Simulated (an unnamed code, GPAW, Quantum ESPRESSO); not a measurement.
# Simulated XPS, UPS and emission spectra of ZnAu, part 4 of 9

Aim: the valence spectrum of ZnAu from He I to hard X-rays, and which orbitals make each feature.

unnamed code, Quantum ESPRESSO 7.5 and GPAW 26.7.0; DFT, PBEsol, plane-wave PAW, default files, scalar-relativistic (the session's first sound run).

So far. Step 2 (Self-consistent run, DOS and bands): The DOS rests on a finite mesh, so a small value at the Fermi level is uncertain. At the Fermi level the DOS is 0.49 states/eV a cell. Step 6 (Quantum ESPRESSO: self-consistent run): The run ends at a pressure of -2.58 GPa.

## (7) Quantum ESPRESSO: denser mesh

Level of this step: DFT, PBEsol, plane waves, ultrasoft GBRV pseudopotentials, scalar-relativistic (Quantum ESPRESSO).

The levels for the density of states are solved on the fixed potential, without another SCF cycle.

The input, nscf.in:

```
&control
  calculation = 'nscf'
  prefix = 'pes'
  outdir = './tmp'
  pseudo_dir = './pp'
  verbosity = 'high'
/
&system
  ibrav = 0
  nat = 2
  ntyp = 2
  ecutwfc = 40.0
  ecutrho = 200.0
  occupations = 'smearing'
  nbnd = 24
  smearing = 'fd'
  degauss = 0.00367
/
&electrons
  conv_thr = 2e-09
  mixing_beta = 0.5
  electron_maxstep = 120
  diago_full_acc = .true.
/
ATOMIC_SPECIES
Au 196.9666 au_pbesol_v1.uspp.F.UPF
Zn 65.3800 zn_pbesol_v1.uspp.F.UPF
CELL_PARAMETERS angstrom
 3.147000000 0.000000000 0.000000000
 0.000000000 3.147000000 0.000000000
 0.000000000 0.000000000 3.147000000
ATOMIC_POSITIONS crystal
Au 0.000000000 0.000000000 0.000000000
Zn 0.500000000 0.500000000 0.500000000
K_POINTS automatic
18 18 18 0 0 0
```

Run with:

```
$ OMP_NUM_THREADS=1 mpirun -n 4 pw.x -nk 4 -in nscf.in > nscf.out
```

The log of the run:

```text
[banner, memory and clock lines left out]
Program PWSCF v.7.5 starts

          URL

     Atomic positions and unit cell read from directory:
     ./tmp/pes.save/

     Message from routine setup:
     using ibrav=0 with symmetry is DISCOURAGED, use correct ibrav instead

     G-vector sticks info

     bravais-lattice index     =            0
     lattice parameter (alat)  =       5.9470  a.u.
     unit-cell volume          =     210.3230 (a.u.)^3
     number of atoms/cell      =            2
     number of atomic types    =            2
     number of electrons       =        31.00
     number of Kohn-Sham states=           24
     kinetic-energy cutoff     =      40.0000  Ry
     charge density cutoff     =     200.0000  Ry
     Exchange-correlation= SLA  PW   PSX  PSC
                           (   1   4  10   8   0   0   0)

     celldm(1)=   5.946968  celldm(2)=   0.000000  celldm(3)=   0.000000
     celldm(4)=   0.000000  celldm(5)=   0.000000  celldm(6)=   0.000000

     crystal axes: (cart. coord. in units of alat)
               a(1) = (   1.000000   0.000000   0.000000 )
               a(2) = (   0.000000   1.000000   0.000000 )
               a(3) = (   0.000000   0.000000   1.000000 )

     reciprocal axes: (cart. coord. in units 2 pi/alat)
               b(1) = (  1.000000  0.000000  0.000000 )
               b(2) = (  0.000000  1.000000  0.000000 )
               b(3) = (  0.000000  0.000000  1.000000 )

     PseudoPot. # 1 for Au read from file:
     ./pp/au_pbesol_v1.uspp.F.UPF
     Pseudo is Ultrasoft + core correction, Zval = 11.0
     Generated by new atomic code, or converted to UPF format
     Using radial grid of  985 points,  7 beta functions with:
                l(1) =   0
                l(2) =   0
                l(3) =   1
                l(4) =   1
                l(5) =   2
                l(6) =   2
                l(7) =   3
     Q(r) pseudized with  6 coefficients,  rinner =    1.900   1.900   1.900
                                                       1.900   1.900   1.900
                                                       1.900

     PseudoPot. # 2 for Zn read from file:
     ./pp/zn_pbesol_v1.uspp.F.UPF
     Pseudo is Ultrasoft, Zval = 20.0
     Generated by new atomic code, or converted to UPF format
     Using radial grid of  943 points,  6 beta functions with:
                l(1) =   0
                l(2) =   0
                l(3) =   1
                l(4) =   1
                l(5) =   2
                l(6) =   2
     Q(r) pseudized with  8 coefficients,  rinner =    1.100   1.100   1.100
                                                       1.100   1.100

     atomic species   valence    mass     pseudopotential
     Au               11.00   196.96660     Au( 1.00)
     Zn               20.00    65.38000     Zn( 1.00)

     48 Sym. Ops., with inversion, found

                                    s                        frac. trans.

      isym =  1     identity

 cryst.   s( 1) = (     1          0          0      )
                  (     0          1          0      )
                  (     0          0          1      )

 cart.    s( 1) = (  1.0000000  0.0000000  0.0000000 )
                  (  0.0000000  1.0000000  0.0000000 )
                  (  0.0000000  0.0000000  1.0000000 )

      isym =  2     180 deg rotation - cart. axis [0,0,1]

 cryst.   s( 2) = (    -1          0          0      )
                  (     0         -1          0      )
                  (     0          0          1      )

 cart.    s( 2) = ( -1.0000000  0.0000000  0.0000000 )
                  (  0.0000000 -1.0000000  0.0000000 )
                  (  0.0000000  0.0000000  1.0000000 )

      isym =  3     180 deg rotation - cart. axis [0,1,0]

 cryst.   s( 3) = (    -1          0          0      )
                  (     0          1          0      )
                  (     0          0         -1      )

 cart.    s( 3) = ( -1.0000000  0.0000000  0.0000000 )
                  (  0.0000000  1.0000000  0.0000000 )
                  (  0.0000000  0.0000000 -1.0000000 )

      isym =  4     180 deg rotation - cart. axis [1,0,0]

 cryst.   s( 4) = (     1          0          0      )
                  (     0         -1          0      )
                  (     0          0         -1      )

 cart.    s( 4) = (  1.0000000  0.0000000  0.0000000 )
                  (  0.0000000 -1.0000000  0.0000000 )
                  (  0.0000000  0.0000000 -1.0000000 )

      isym =  5     180 deg rotation - cart. axis [1,1,0]

 cryst.   s( 5) = (     0          1          0      )
[...]
cart.    s( 5) = (  0.0000000  1.0000000  0.0000000 )
[...]
isym =  6     180 deg rotation - cart. axis [1,-1,0]

 cryst.   s( 6) = (     0         -1          0      )
[...]
cart.    s( 6) = (  0.0000000 -1.0000000  0.0000000 )
[...]
isym =  7      90 deg rotation - cart. axis [0,0,-1]

 cryst.   s( 7) = (     0         -1          0      )
[...]
cart.    s( 7) = (  0.0000000  1.0000000  0.0000000 )
[...]
isym =  8      90 deg rotation - cart. axis [0,0,1]

 cryst.   s( 8) = (     0          1          0      )
[...]
cart.    s( 8) = (  0.0000000 -1.0000000  0.0000000 )
[...]
isym =  9     180 deg rotation - cart. axis [1,0,1]

 cryst.   s( 9) = (     0          0          1      )
[...]
cart.    s( 9) = (  0.0000000  0.0000000  1.0000000 )
[...]
isym = 10     180 deg rotation - cart. axis [-1,0,1]

 cryst.   s(10) = (     0          0         -1      )
[...]
cart.    s(10) = (  0.0000000  0.0000000 -1.0000000 )
[...]
isym = 11      90 deg rotation - cart. axis [0,1,0]

 cryst.   s(11) = (     0          0         -1      )
[...]
cart.    s(11) = (  0.0000000  0.0000000  1.0000000 )
[...]
isym = 12      90 deg rotation - cart. axis [0,-1,0]

 cryst.   s(12) = (     0          0          1      )
[...]
cart.    s(12) = (  0.0000000  0.0000000 -1.0000000 )
[...]
isym = 13     180 deg rotation - cart. axis [0,1,1]

 cryst.   s(13) = (    -1          0          0      )
[...]
cart.    s(13) = ( -1.0000000  0.0000000  0.0000000 )
[...]
isym = 14     180 deg rotation - cart. axis [0,1,-1]

 cryst.   s(14) = (    -1          0          0      )
[...]
cart.    s(14) = ( -1.0000000  0.0000000  0.0000000 )
[...]
Band Structure Calculation
     Davidson diagonalization with overlap

     Computing kpt #:     1  of    55 on this pool

     Computing kpt #:     2  of    55 on this pool

     Computing kpt #:     3  of    55 on this pool

     Computing kpt #:     4  of    55 on this pool

     Computing kpt #:     5  of    55 on this pool

     Computing kpt #:     6  of    55 on this pool

     Computing kpt #:     7  of    55 on this pool

     Computing kpt #:     8  of    55 on this pool

     Computing kpt #:     9  of    55 on this pool

     Computing kpt #:    10  of    55 on this pool

     Computing kpt #:    11  of    55 on this pool

     Computing kpt #:    12  of    55 on this pool

     Computing kpt #:    13  of    55 on this pool

     Computing kpt #:    14  of    55 on this pool

     Computing kpt #:    15  of    55 on this pool

     Computing kpt #:    16  of    55 on this pool

[...]
c_bands:  1 eigenvalues not converged

[...]
Computing kpt #:    48  of    55 on this pool

     Computing kpt #:    49  of    55 on this pool

     Computing kpt #:    50  of    55 on this pool

     Computing kpt #:    51  of    55 on this pool

     Computing kpt #:    52  of    55 on this pool

     Computing kpt #:    53  of    55 on this pool

     Computing kpt #:    54  of    55 on this pool

     Computing kpt #:    55  of    55 on this pool

     ethr =  6.45E-12,  avg # of iterations = 53.1

     End of band structure calculation

          k = 0.0000 0.0000 0.0000 (   895 PWs)   bands (ev):

  -110.7293 -65.0511 -65.0511 -65.0511   4.6876   7.2491   7.2491   7.9558
     7.9558   7.9558   9.9257   9.9257  11.6103  11.6103  11.6103  20.2865
    20.2865  20.2865  24.1877  27.4290  27.4290  33.6174  33.6174  33.6174

     occupation numbers
     1.0000   1.0000   1.0000   1.0000   1.0000   1.0000   1.0000   1.0000
     1.0000   1.0000   1.0000   1.0000   1.0000   1.0000   1.0000   0.0000
     0.0000   0.0000   0.0000   0.0000   0.0000   0.0000   0.0000   0.0000

          k = 0.0000 0.0000 0.0556 (   908 PWs)   bands (ev):

  -110.7293 -65.0511 -65.0511 -65.0511   4.7426   7.2614   7.2658   7.9551
     7.9551   7.9605   9.9164   9.9406  11.5674  11.5674  11.6055  19.8183
    20.3913  20.3913  24.4988  27.3721  27.6739  33.5493  33.6207  33.6207

     occupation numbers
     1.0000   1.0000   1.0000   1.0000   1.0000   1.0000   1.0000   1.0000
     1.0000   1.0000   1.0000   1.0000   1.0000   1.0000   1.0000   0.0000
     0.0000   0.0000   0.0000   0.0000   0.0000   0.0000   0.0000   0.0000

          k = 0.0000 0.0000 0.1111 (   904 PWs)   bands (ev):

  -110.7293 -65.0513 -65.0511 -65.0511   4.9061   7.2976   7.3137   7.9533
     7.9533   7.9741   9.8891   9.9837  11.4474  11.4474  11.5917  18.7836
    20.6969  20.6969  25.0115  27.2104  28.4606  33.3798  33.5438  33.5438

     occupation numbers
     1.0000   1.0000   1.0000   1.0000   1.0000   1.0000   1.0000   1.0000
[...]
k = 0.0000 0.0000 0.1667 (   896 PWs)   bands (ev):

[...]
occupation numbers
[...]
k = 0.0000 0.0000 0.2222 (   904 PWs)   bands (ev):

[...]
occupation numbers
[...]
k = 0.0000 0.0000 0.2778 (   896 PWs)   bands (ev):

[...]
occupation numbers
[...]
k = 0.0000 0.0000 0.3333 (   884 PWs)   bands (ev):

[...]
occupation numbers
[...]
k = 0.0000 0.0000 0.3889 (   880 PWs)   bands (ev):

[...]
occupation numbers
[...]
k = 0.0000 0.0000 0.4444 (   880 PWs)   bands (ev):

[...]
occupation numbers
[...]
k = 0.0000 0.0000-0.5000 (   884 PWs)   bands (ev):

[...]
occupation numbers
[...]
k = 0.0000 0.0556 0.0556 (   903 PWs)   bands (ev):

[...]
occupation numbers
[...]
k = 0.0000 0.0556 0.1111 (   903 PWs)   bands (ev):

[...]
occupation numbers
[...]
k = 0.0000 0.0556 0.1667 (   896 PWs)   bands (ev):

[...]
occupation numbers
[...]
k = 0.0000 0.0556 0.2222 (   898 PWs)   bands (ev):

[...]
occupation numbers
[...]
k = 0.0000 0.0556 0.2778 (   890 PWs)   bands (ev):

[...]
occupation numbers
[...]
k = 0.0000 0.0556 0.3333 (   885 PWs)   bands (ev):

[...]
occupation numbers
[...]
k = 0.0000 0.0556 0.3889 (   884 PWs)   bands (ev):

[...]
k = 0.0000 0.0556-0.5000 (   892 PWs)   bands (ev):

[...]
k = 0.0000 0.1111-0.5000 (   892 PWs)   bands (ev):

[...]
k = 0.0000 0.1667-0.5000 (   886 PWs)   bands (ev):

[...]
k = 0.0000 0.2222-0.5000 (   892 PWs)   bands (ev):

[...]
k = 0.0000 0.2778-0.5000 (   892 PWs)   bands (ev):

[...]
k = 0.0000 0.3333-0.5000 (   900 PWs)   bands (ev):

[...]
k = 0.0000 0.3889-0.5000 (   898 PWs)   bands (ev):

[...]
k = 0.0000 0.4444-0.5000 (   884 PWs)   bands (ev):

[...]
k = 0.0000-0.5000-0.5000 (   888 PWs)   bands (ev):

[...]
k = 0.0556 0.0556-0.5000 (   892 PWs)   bands (ev):

[...]
k = 0.0556 0.1111-0.5000 (   894 PWs)   bands (ev):

[...]
k = 0.0556 0.1667-0.5000 (   886 PWs)   bands (ev):

[...]
k = 0.0556 0.2222-0.5000 (   894 PWs)   bands (ev):

[...]
k = 0.0556 0.2778-0.5000 (   898 PWs)   bands (ev):

[...]
k = 0.0556 0.3333 0.3889 (   903 PWs)   bands (ev):

[...]
k = 0.0556 0.3333 0.4444 (   901 PWs)   bands (ev):

[...]
k = 0.0556 0.3333-0.5000 (   904 PWs)   bands (ev):

[...]
k = 0.0556 0.3889 0.3889 (   895 PWs)   bands (ev):

[...]
k = 0.0556 0.3889 0.4444 (   897 PWs)   bands (ev):

[...]
occupation numbers
[...]
k = 0.0556 0.3889-0.5000 (   896 PWs)   bands (ev):

[...]
occupation numbers
[...]
k = 0.0556 0.4444 0.4444 (   893 PWs)   bands (ev):

[...]
occupation numbers
[...]
k = 0.0556 0.4444-0.5000 (   892 PWs)   bands (ev):

[...]
occupation numbers
[...]
k = 0.0556-0.5000-0.5000 (   880 PWs)   bands (ev):

[...]
occupation numbers
[...]
k = 0.1111 0.1111 0.1111 (   907 PWs)   bands (ev):

[...]
occupation numbers
[...]
k = 0.1111 0.1111 0.1667 (   902 PWs)   bands (ev):

[...]
7.9081   8.0570   9.9590  10.0623  10.9660  11.2049  11.3988  18.2311
    19.7258  20.1824  27.7681  28.1556  29.5955  31.0629  31.4609  32.4730

     occupation numbers
     1.0000   1.0000   1.0000   1.0000   1.0000   1.0000   1.0000   1.0000
     1.0000   1.0000   1.0000   1.0000   1.0000   1.0000   1.0000   0.0000
     0.0000   0.0000   0.0000   0.0000   0.0000   0.0000   0.0000   0.0000

          k = 0.1111 0.1111 0.2222 (   897 PWs)   bands (ev):

  -110.7292 -65.0519 -65.0513 -65.0512   5.9242   7.5114   7.5622   7.8842
     7.9011   8.0635   9.9298  10.1435  10.8495  10.9929  11.3994  17.0437
    20.1438  20.7523  27.8013  27.9569  29.6927  30.8293  31.1842  32.5959

     occupation numbers
```

Numbers from this step:

| Quantity | Value |
| --- | --- |
| Fermi energy | 15.37 eV |

(Continued in part 5 of 9.)

[Logs are printed without paths, hosts, clocks, repeated set-up lines and the standing remarks that a program may print on its own settings, such as how far it seeks lower states.]

[Hosts, paths, dates, database ids (printed as entryN), source tags and the programs' standing remarks are cut or masked in the printed files.]

[Maps of the electrostatic potential energy from the unnamed code leave out the sawtooth potential of an applied field or a dipole correction, so their vacuum need not be flat; work functions include it.]

[Peak lists hold at most the 14 tallest peaks of each spectrum; further lines can be left out.]
